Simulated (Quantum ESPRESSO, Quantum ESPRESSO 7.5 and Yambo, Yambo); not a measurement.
# BN (R3m): G0W0 on several meshes in Yambo

How does the mesh move the gap of BN (R3m)?

Method: LDA and many-body steps on it, plane waves, in Quantum ESPRESSO 7.5 and Yambo 5.3.0.

### 1. Starting point

Symmetry: R3m, No. 160, trigonal system. The conventional cell has a = 2.502 Å, b = 2.502 Å, c = 10.119 Å, α = 90.00°, β = 90.00°, γ = 120.00°. Nearest to B lie 3 N at 1.44 Å. N has 3 B at 1.44 Å nearest. Farther neighbours and most contacts between anions are not listed.

The cell and positions are those that the Materials Project relaxed with its own functionals (PBE, PBE+U or r2SCAN), kept fixed. This is not the form that BN usually takes at ambient conditions.

### 2. Empty states on the mesh, 2×2×2 mesh, 58 bands

This step: Quantum ESPRESSO 7.5; DFT, LDA, plane waves, norm-conserving pseudopotentials.

The sums over transitions need many empty states on a uniform mesh; this step solves for them.

Contents of pw.in:

```
&control
  calculation = 'nscf'
  prefix = 'x'
  outdir = 'o'
  pseudo_dir = 'pseudo'
/
&system
  ibrav = 0
  nat = 2
  ntyp = 2
  ecutwfc = 72.0
  nbnd = 58
  force_symmorphic = .true.
/
&electrons
  conv_thr = 1e-9
  electron_maxstep = 80
  diago_full_acc = .true.
  diago_thr_init = 5e-6
/
ATOMIC_SPECIES
  B 10.81 B.upf
  N 14.007 N.upf
CELL_PARAMETERS angstrom
  1.2511217832 0.7223354983 3.3729344033
  -1.2511217832 0.7223354983 3.3729344033
  -0.0000000000 -1.4446709967 3.3729344033
ATOMIC_POSITIONS crystal
  B 0.9996712000 0.9996712000 0.9996712000
  N 0.3327618000 0.3327618000 0.3327618000
K_POINTS automatic
  2 2 2 0 0 0
```

Started as:

```
OMP_NUM_THREADS=1 mpirun -n 4 pw.x -nk 4 -in pw.in > pw.out
```

The log of the run:

```text
Program PWSCF v.7.5 starts

     This program is part of the open-source Quantum ESPRESSO suite
     for quantum simulation of materials; please cite
         "P. Giannozzi et al., J. Phys.:Condens. Matter 21 395502 (2009);
         "P. Giannozzi et al., J. Phys.:Condens. Matter 29 465901 (2017);
         "P. Giannozzi et al., J. Chem. Phys. 152 154105 (2020);
     in publications or presentations arising from this work. More details at

     Atomic positions and unit cell read from directory:
     o/x.save/

     Message from routine setup:
[...]
110.2597 111.4335

          k = 0.7332 0.4233-0.3626 (  1278 PWs)   bands (ev):

[...]
85.1502  86.0702  86.2611  87.3369  89.7993  91.4622  94.5582  98.5590
   103.3983 104.4467 106.0673 107.3993 107.5110 110.6349 112.3581 115.0257
   116.4843 117.3856

          k = 0.0000 0.0000-0.5439 (  1278 PWs)   bands (ev):

     highest occupied, lowest unoccupied level (ev):     3.6665    8.4011

     XML data file, pseudopotentials, collected wavefunctions

=------------------------------------------------------------------------------=
   JOB DONE.
=------------------------------------------------------------------------------=
```

Wall time 1.5 s (4 MPI ranks of Arm Neoverse V1, shared host); peak memory 0.05 GiB; 5.5 s of CPU time.

Numbers from this step:

```yaml
gap: 4.735 eV
k_of_the_valence_top: 0, 0, -0.5
k_of_the_conduction_bottom: 0, -0.5, -0.5
least_direct_gap: 5.326 eV
k_points_computed: 4
lowest_point_of_the_top_converged_band_above_the_valence_top: 107.7670 eV
```

On this mesh the gap is 4.735 eV.

The density comes from a self-consistent run that is not shown.

### 3. Conversion and set-up

This step: Yambo 5.3.0; conversion and set-up on LDA, plane waves, norm-conserving pseudopotentials.

The states are converted to the many-body program's format and the q mesh is built.

Started as:

```
(cd o/x.save; p2y > p2y.log; mv SAVE ../..); yambo > setup.log
```

The log of the run:

```text
 Yambo, version 5.3.0

 [02] CORE Variables Setup
 =========================

  [02.01] Unit cells
  ==================

  Cell kind             :  Unknown
  Atoms in the cell     :  B  N
  number of B  atoms    :  1
  number of N  atoms    :  1

  List of atomic masses
  Mass of B     :  10.81000
  Mass of N     :  14.00700

  List of atomic coordinates    : [cc]
  B1       : -0.16754E-15 -0.18891E-09   19.115      order 1
  N1       : -0.64122E-17 -0.62883E-10   6.3630      order 2

  Alat factors          :  6.373922  6.373922  6.373922 [a.u.]
[...]
[03] Transferred momenta grid and indexing
 ==========================================

 IBZ Q-points                                      :   4
 BZ  Q-points                                      :   8

 K/Q-points units:
 rlu = crystal or reduced units; cc = cartesian coordinates; iku = interal k-units

 Q [1]          [rlu]:  0.000000  0.000000  0.000000
 Q [2]          [rlu]: -0.12811E-16 -0.12811E-16 -0.50000
 Q [3]          [rlu]: -0.16860E-15 -0.50000     -0.50000
 Q [4]          [rlu]: -0.500000 -0.500000 -0.500000

  [03.01] X indexes
  =================

   [03.01.01] Sigma indexes
   ========================

 [06] Game Over & Game summary
```

### 4. 2×2×2

G0W0 replaces the xc potential by the self-energy, built once from these orbitals. Only a window of levels is corrected, while the sums run over the empty bands that the input names.

This step: G0W0 on LDA, plane waves, norm-conserving pseudopotentials.

Contents of gw13.in:

```
HF_and_locXC
gw0
dyson
ppa
em1d
rim_cut
RandQpts= 1000000
RandGvec= 1 RL
EXXRLvcs= 72 Ry
VXCRLvcs= 288 Ry
Chimod= "HARTREE"
% BndsRnXp
 1 | 58 |
%
NGsBlkXp= 15.5 Ry
% LongDrXp
 1 | 1 | 1 |
%
% GbndRnge
 1 | 58 |
%
DysSolver= "n"
ExtendOut
PPAPntXp= 27.21138 eV
% QPkrange
 2 | 2 | 3 | 6 |
 3 | 3 | 3 | 6 |
 1 | 1 | 3 | 6 |
%
```

Started as:

```
OMP_NUM_THREADS=1 mpirun -n 4 yambo -F gw13.in -J gw13 -C gw13 > gw13.log
```

The log of the run:

```text
 Yambo, version 5.3.0

 [02] CORE Variables Setup
 =========================

  [... cell, symmetries and grids as in the set-up ...]

  [02.05] Energies & Occupations
  ==============================

  [X] === General ===
  [X] Electronic Temperature                        :  0.000000  0.000000 [eV K]
  [X] Bosonic    Temperature                        :  0.000000  0.000000 [eV K]
  [X] Finite Temperature mode                       : no
  [X] El. density                                   :  0.43741E+24 [cm-3]
  [X] Fermi Level                                   :  3.666490 [eV]

  [X] === Gaps and Widths ===
  [X] Conduction Band Min                           :  4.734600 [eV]
  [X] Valence Band Max                              :  0.000000 [eV]
  [X] Filled Bands                                  :   4
  [X] Empty Bands                                   :    5   58
  [X] Direct Gap                                    :  5.325791 [eV]
  [X] Direct Gap localized at k                     :  3
  [X] Indirect Gap                                  :  4.734600 [eV]
  [X] Indirect Gap between kpts                     :  2  3
  [X] Last valence band width                       :  0.714255 [eV]
  [X] 1st conduction band width                     :  5.676041 [eV]

 [03] Transferred momenta grid and indexing
 ==========================================

 IBZ Q-points                                      :   4
 BZ  Q-points                                      :   8

 K/Q-points units:
 rlu = crystal or reduced units; cc = cartesian coordinates; iku = interal k-units

 Q [1]          [rlu]:  0.000000  0.000000  0.000000
 Q [2]          [rlu]: -0.12811E-16 -0.12811E-16 -0.50000
 Q [3]          [rlu]: -0.16860E-15 -0.50000     -0.50000
 Q [4]          [rlu]: -0.500000 -0.500000 -0.500000

 [04] Coloumb potential Random Integration (RIM)
 ===============================================

  [04.01] RIM initialization
  ==========================

  * Diagonal components only detected *

  8 x (sBL volume)        :  2.009765 [a.u.]
  sBZ random points       :  1000000
  Points outside the sBZ  :   7997110
  RL volume               :  2.009765 [a.u.]
  Integrated volume       :  2.010491 [a.u.]

  [04.02] RIM integrals
  =====================

  Gamma point sphere radius             :  0.228910 [a.u.]
  Points outside the sphere             :   799563
  [Int_sBZ(q=0) 1/q^2]*(Vol_sBZ)^(-1/3) =:  7.599137
                                 should be <:  7.795600

  Summary of Coulomb integrals for non-metallic bands |Q|[au] RIM/Bare

  Q [1] 0.100000E-4 0.974798 * Q [4] 0.492882 0.884447
  Q [2] 0.784564 1.105250 * Q [3] 0.834576 1.081591

 [05] Dipoles
 ============

  [05.01] Setup: observables and procedures
  =========================================

 [06] Dynamic Dielectric Matrix (PPA)
 ====================================

 [WR./gw13//ndb.pp]--------------------------------------------------------------
  Brillouin Zone Q/K grids (IBZ/BZ)                :   4   8   4   8
  RL vectors                                       :  1663 [WF]
  Coulomb cutoff potential                         : none
  Electronic Temperature                           :  0.000000 [K]
  Bosonic    Temperature                           :  0.000000 [K]
  PPA    diel. fun.  energies                      : Slater exchange(X)+Perdew & Wang(C)
  wavefunctions                                    : Slater exchange(X)+Perdew & Wang(C)
  Global Gauge                                     : length
  X matrix size                                    :  135
  X band range                                     :    1   58
  X e/h energy range                               : -1.000000 -1.000000 [eV]
  X Time ordering                                  : R
  X Hxc Kernel                                     : HARTREE
  X Drude frequency                                :  0.000000  0.000000
  X poles                                          :  100.0000 [o/o]
  RL vectors in the sum                            :  1663
  [r,Vnl] included                                 : yes
  Field direction                                  :  0.577350E-5  0.577350E-5  0.577350E-5
  BZ energy Double Grid                            : no
  BZ energy DbGd points                            : 0
  BZ Q point size factor                           : -1.000000
  X Optical Averaged directions                    : none

 [07] Local Exchange-Correlation + Non-Local Fock
 ================================================

 [VXC] Plane waves :  10205
 [EXS] Plane waves :  1271

 QP @ state[ 1 ] K range:  1  3
 QP @ state[ 1 ] b range:   3   6

 [xc] Functional : Slater exchange(X)+Perdew & Wang(C)
 [xc] LIBXC used to calculate xc functional
  PP Number of Atomic Species                      :  2
  NLCC RL compoments                               :  10205
  PP Number of Atomic Species                      :  2
  NLCC RL compoments                               :  10205

 [xc] E_xc :  -3.701652 [Ha]
      E_xc :  -7.403305 [Ry]

  Local XC kind (lXC) : Slater exchange(X)+Perdew & Wang(C)
  Non-Local XC kind (nlXC) : Hartree-Fock

  Corrections @ K [1] :  [eV]
 <3|nlXC|3> = -23.33854 -0.50874E-16 <3|lXC|3> = -18.33788  0.37763E-15
 <4|nlXC|4> = -23.33854 -0.21812E-16 <4|lXC|4> = -18.33788  0.94407E-16
 <5|nlXC|5> = -3.887863  0.29118E-17 <5|lXC|5> = -8.828151 -0.37764E-15
 <6|nlXC|6> = -6.773243 -0.10042E-16 <6|lXC|6> = -14.31461  0.37763E-15

  Corrections @ K [2] :  [eV]
 <3|nlXC|3> = -22.78222  0.33132E-16 <3|lXC|3> = -17.38070 -0.94411E-16
 <4|nlXC|4> = -19.99743  0.61536E-17 <4|lXC|4> = -16.03618 -0.94412E-16
[...]
Corrections @ K [3] :  [eV]
[...]
<4|nlXC|4> = -19.30118 -0.33185E-16 <4|lXC|4> = -15.26010 -0.61854E-20
 <5|nlXC|5> = -5.018404  0.10832E-16 <5|lXC|5> = -10.73224  0.70846E-16
 <6|nlXC|6> = -6.212074 -0.52592E-17 <6|lXC|6> = -13.00758 -0.94395E-16

 [08] Dyson equation: Newton solver
 ==================================

  [08.01] G0W0 (W PPA)
  ====================

  [  GW  ] Bands range     :    1   58
  [GW/PPA] G damping       :  0.100000 [eV]

  QP @ state[ 1 ] K range:  1  3
  QP @ state[ 1 ] b range:   3   6

   Sc/G bands                                       :    1   58
   Sc/G damping                                     :  0.100000 ev
   Sc bands terminator                              : no
   Sx RL components                                 :  1271

   QP @ state[ 1 ] K range                          :  1  3
   QP @ state[ 1 ] b range                          :   3   6
   GF energies kind                                 : Slater exchange(X)+Perdew & Wang(C)
   GF WF`s kind                                     : Slater exchange(X)+Perdew & Wang(C)
   Xs energies kind                                 : Slater exchange(X)+Perdew & Wang(C)
   Xs WF`s kind                                     : Slater exchange(X)+Perdew & Wang(C)

 [11] Game Over & Game summary
```

This step gave:

```yaml
g0w0_gap_on_the_points_computed: 6.274 eV
starting_gap_on_the_mesh: 4.735 eV
k_of_the_valence_top: 0, 0, -0.5
k_of_the_conduction_bottom: 0, -0.5, -0.5
least_direct_g0w0_gap_on_the_computed_points: 6.949 eV
z_at_the_valence_top: 0.7998
z_at_the_conduction_bottom: 0.8295
```

The gap on the mesh goes from 4.73 eV to 6.27 eV, a correction of +1.54 eV.

### 5. Empty states on the mesh, 6×6×6 mesh, 58 bands

This step: Quantum ESPRESSO 7.5; DFT, LDA, plane waves, norm-conserving pseudopotentials.

pw.in, as its differences from that of step 2:

```diff
@@ -31,2 +31,2 @@
 K_POINTS automatic
-  2 2 2 0 0 0
+  6 6 6 0 0 0
```

Started as:

```
OMP_NUM_THREADS=1 mpirun -n 4 pw.x -nk 4 -in pw.in > pw.out
```

The log of the run:

```text
[banner, memory and clock lines left out]
Program PWSCF v.7.5 starts

     Atomic positions and unit cell read from directory:
     o/x.save/

     Message from routine setup:
     using ibrav=0 with symmetry is DISCOURAGED, use correct ibrav instead

     G-vector sticks info

     bravais-lattice index     =            0
     lattice parameter (alat)  =       6.9340  a.u.
     unit-cell volume          =     123.4225 (a.u.)^3
     number of atoms/cell      =            2
     number of atomic types    =            2
     number of electrons       =         8.00
[...]
113.2370 113.5120

          k = 0.0000-0.2822 0.0604 (  1283 PWs)   bands (ev):

[...]
112.7190 115.7275

          k = 0.0000-0.5644 0.1209 (  1274 PWs)   bands (ev):

[...]
88.1626  91.7134  93.3768  95.2991  96.9809 101.1701 101.3937 102.4063
   103.4056 105.1759 106.3038 106.4490 107.9667 108.2691 108.7822 109.1359
   110.4800 112.7081

          k = 0.0000 0.8466-0.1813 (  1278 PWs)   bands (ev):

     [... further k-points ...]

     highest occupied, lowest unoccupied level (ev):     4.2692    8.4011

     XML data file, pseudopotentials, collected wavefunctions
```

Elapsed: 6.1 s, on 4 MPI ranks; peak memory 0.2 GiB.

Numbers from this step:

* gap: 4.132 eV
* k of the valence top: 0, 0.3333, -0.3333
* k of the conduction bottom: 0, -0.5, -0.5
* least direct gap: 4.588 eV
* k points computed: 32
* lowest point of the top converged band, above the valence top: 105.4825 eV

On this mesh the gap is 4.132 eV.

### 6. Conversion and set-up

This step: Yambo 5.3.0; conversion and set-up on LDA, plane waves, norm-conserving pseudopotentials.

Started as:

```
(cd o/x.save; p2y > p2y.log; mv SAVE ../..); yambo > setup.log
```

The log of the run:

```text
 Yambo, version 5.3.0

 [02] CORE Variables Setup
 =========================

  [02.01] Unit cells
  ==================

  Cell kind             :  Unknown
  Atoms in the cell     :  B  N
  number of B  atoms    :  1
  number of N  atoms    :  1

  List of atomic masses
  Mass of B     :  10.81000
  Mass of N     :  14.00700

  List of atomic coordinates    : [cc]
  B1       : -0.16754E-15 -0.18891E-09   19.115      order 1
  N1       : -0.64122E-17 -0.62883E-10   6.3630      order 2

  Alat factors          :  6.373922  6.373922  6.373922 [a.u.]
[...]
Q [ 1]         [rlu]:  0.000000  0.000000  0.000000
 Q [ 2]         [rlu]:  0.29780E-16  0.29780E-16  0.16667
 Q [ 3]         [rlu]:  0.18127E-16  0.18127E-16  0.33333
[...]
Q [ 8]         [rlu]:  0.28944E-16  0.16667     -0.33333
 Q [ 9]         [rlu]:  0.13367E-16  0.16667     -0.16667
 Q [10]         [rlu]:  0.84111E-16  0.33333      0.33333
     [... 20 further rows ...]
 Q [31]         [rlu]:  0.333333  0.500000  0.666667
 Q [32]         [rlu]: -0.500000 -0.500000 -0.500000

  [03.01] X indexes
  =================

   [03.01.01] Sigma indexes
   ========================

 [06] Game Over & Game summary
```

### 7. 6×6×6

This step: G0W0 on LDA, plane waves, norm-conserving pseudopotentials.

gw14.in, as its differences from gw13.in of step 4:

```diff
@@ -25,4 +25,4 @@
 % QPkrange
- 2 | 2 | 3 | 6 |
- 3 | 3 | 3 | 6 |
+ 12 | 12 | 3 | 6 |
+ 13 | 13 | 3 | 6 |
  1 | 1 | 3 | 6 |
```

Started as:

```
OMP_NUM_THREADS=1 mpirun -n 4 yambo -F gw14.in -J gw14 -C gw14 > gw14.log
```

The log of the run:

```text
 Yambo, version 5.3.0

 [02] CORE Variables Setup
 =========================

  [... cell, symmetries and grids as in the set-up ...]

  [02.05] Energies & Occupations
  ==============================

  [X] === General ===
  [X] Electronic Temperature                        :  0.000000  0.000000 [eV K]
  [X] Bosonic    Temperature                        :  0.000000  0.000000 [eV K]
  [X] Finite Temperature mode                       : no
  [X] El. density                                   :  0.43741E+24 [cm-3]
  [X] Fermi Level                                   :  4.269244 [eV]

  [X] === Gaps and Widths ===
  [X] Conduction Band Min                           :  4.131846 [eV]
  [X] Valence Band Max                              :  0.000000 [eV]
  [X] Filled Bands                                  :   4
  [X] Empty Bands                                   :    5   58
  [X] Direct Gap                                    :  4.587679 [eV]
  [X] Direct Gap localized at k                     :  12
  [X] Indirect Gap                                  :  4.131846 [eV]
  [X] Indirect Gap between kpts                     :  12  13
  [X] Last valence band width                       :  3.914276 [eV]
  [X] 1st conduction band width                     :  5.676041 [eV]

 [03] Transferred momenta grid and indexing
 ==========================================

 IBZ Q-points                                      :   32
 BZ  Q-points                                      :  216

 K/Q-points units:
 rlu = crystal or reduced units; cc = cartesian coordinates; iku = interal k-units

 Q [ 1]         [rlu]:  0.000000  0.000000  0.000000
 Q [ 2]         [rlu]:  0.29780E-16  0.29780E-16  0.16667
 Q [ 3]         [rlu]:  0.18127E-16  0.18127E-16  0.33333
[...]
[xc] LIBXC used to calculate xc functional
  PP Number of Atomic Species                      :  2
  NLCC RL compoments                               :  10205
  PP Number of Atomic Species                      :  2
  NLCC RL compoments                               :  10205

 [xc] E_xc :  -3.644233 [Ha]
      E_xc :  -7.288467 [Ry]

  Local XC kind (lXC) : Slater exchange(X)+Perdew & Wang(C)
  Non-Local XC kind (nlXC) : Hartree-Fock

  Corrections @ K [1] :  [eV]
 <3|nlXC|3> = -22.78225  0.36932E-17 <3|lXC|3> = -18.21935  0.000000
 <4|nlXC|4> = -22.78225  0.63679E-17 <4|lXC|4> = -18.21935 -0.47204E-16
 <5|nlXC|5> = -4.388586 -0.14047E-17 <5|lXC|5> = -8.999468  0.37763E-15
[...]
Corrections @ K [12] :  [eV]
[...]
Corrections @ K [13] :  [eV]
[...]
<5|nlXC|5> = -5.960500  0.19447E-18 <5|lXC|5> = -10.92141 -0.23602E-16
 <6|nlXC|6> = -6.848764 -0.16776E-17 <6|lXC|6> = -13.12589  0.18882E-15

 [08] Dyson equation: Newton solver
 ==================================

  [08.01] G0W0 (W PPA)
  ====================

  [  GW  ] Bands range     :    1   58
  [GW/PPA] G damping       :  0.100000 [eV]

  QP @ state[ 1 ] K range:  1  1
  QP @ state[ 1 ] b range:   3   6
  QP @ state[ 2 ] K range:  12  13
  QP @ state[ 2 ] b range:   3   6

   Sc/G bands                                       :    1   58
   Sc/G damping                                     :  0.100000 ev
   Sc bands terminator                              : no
   Sx RL components                                 :  1271

   QP @ state[ 1 ] K range                          :  1  1
   QP @ state[ 1 ] b range                          :   3   6
   QP @ state[ 2 ] K range                          :  12  13
   QP @ state[ 2 ] b range                          :   3   6
   GF energies kind                                 : Slater exchange(X)+Perdew & Wang(C)
   GF WF`s kind                                     : Slater exchange(X)+Perdew & Wang(C)
   Xs energies kind                                 : Slater exchange(X)+Perdew & Wang(C)
   Xs WF`s kind                                     : Slater exchange(X)+Perdew & Wang(C)

 [11] Game Over & Game summary
```

This step gave:

| Quantity | Value |
| --- | --- |
| G0W0 gap on the points computed | 5.788 eV |
| starting gap on the mesh | 4.132 eV |
| k of the valence top | 0, 0.3333, -0.3333 |
| k of the conduction bottom | 0, -0.5, -0.5 |
| least direct G0W0 gap on the computed points | 6.279 eV |
| Z at the valence top | 0.8035 |
| Z at the conduction bottom | 0.8371 |

Against G0W0 in Yambo (2×2×2 mesh, 58 bands, screening to 210.9 eV, Godby-Needs plasmon pole), the gap moves by −0.486 eV.

(Continued in part 2 of 2.)

[Paths, hosts, dates, memory and timing lines, banners, echoed tables and standing remarks are left out of the program output.]

[Logs are printed without paths, hosts, clocks, repeated set-up lines and the standing remarks that a program may print on its own settings, such as how far it seeks lower states.]

[Runs of the session that timed out or met a known fault of the program may be left out.]

[Hosts, paths, dates, database ids (printed as entryN), source tags and the programs' standing remarks are cut or masked in the printed files.]
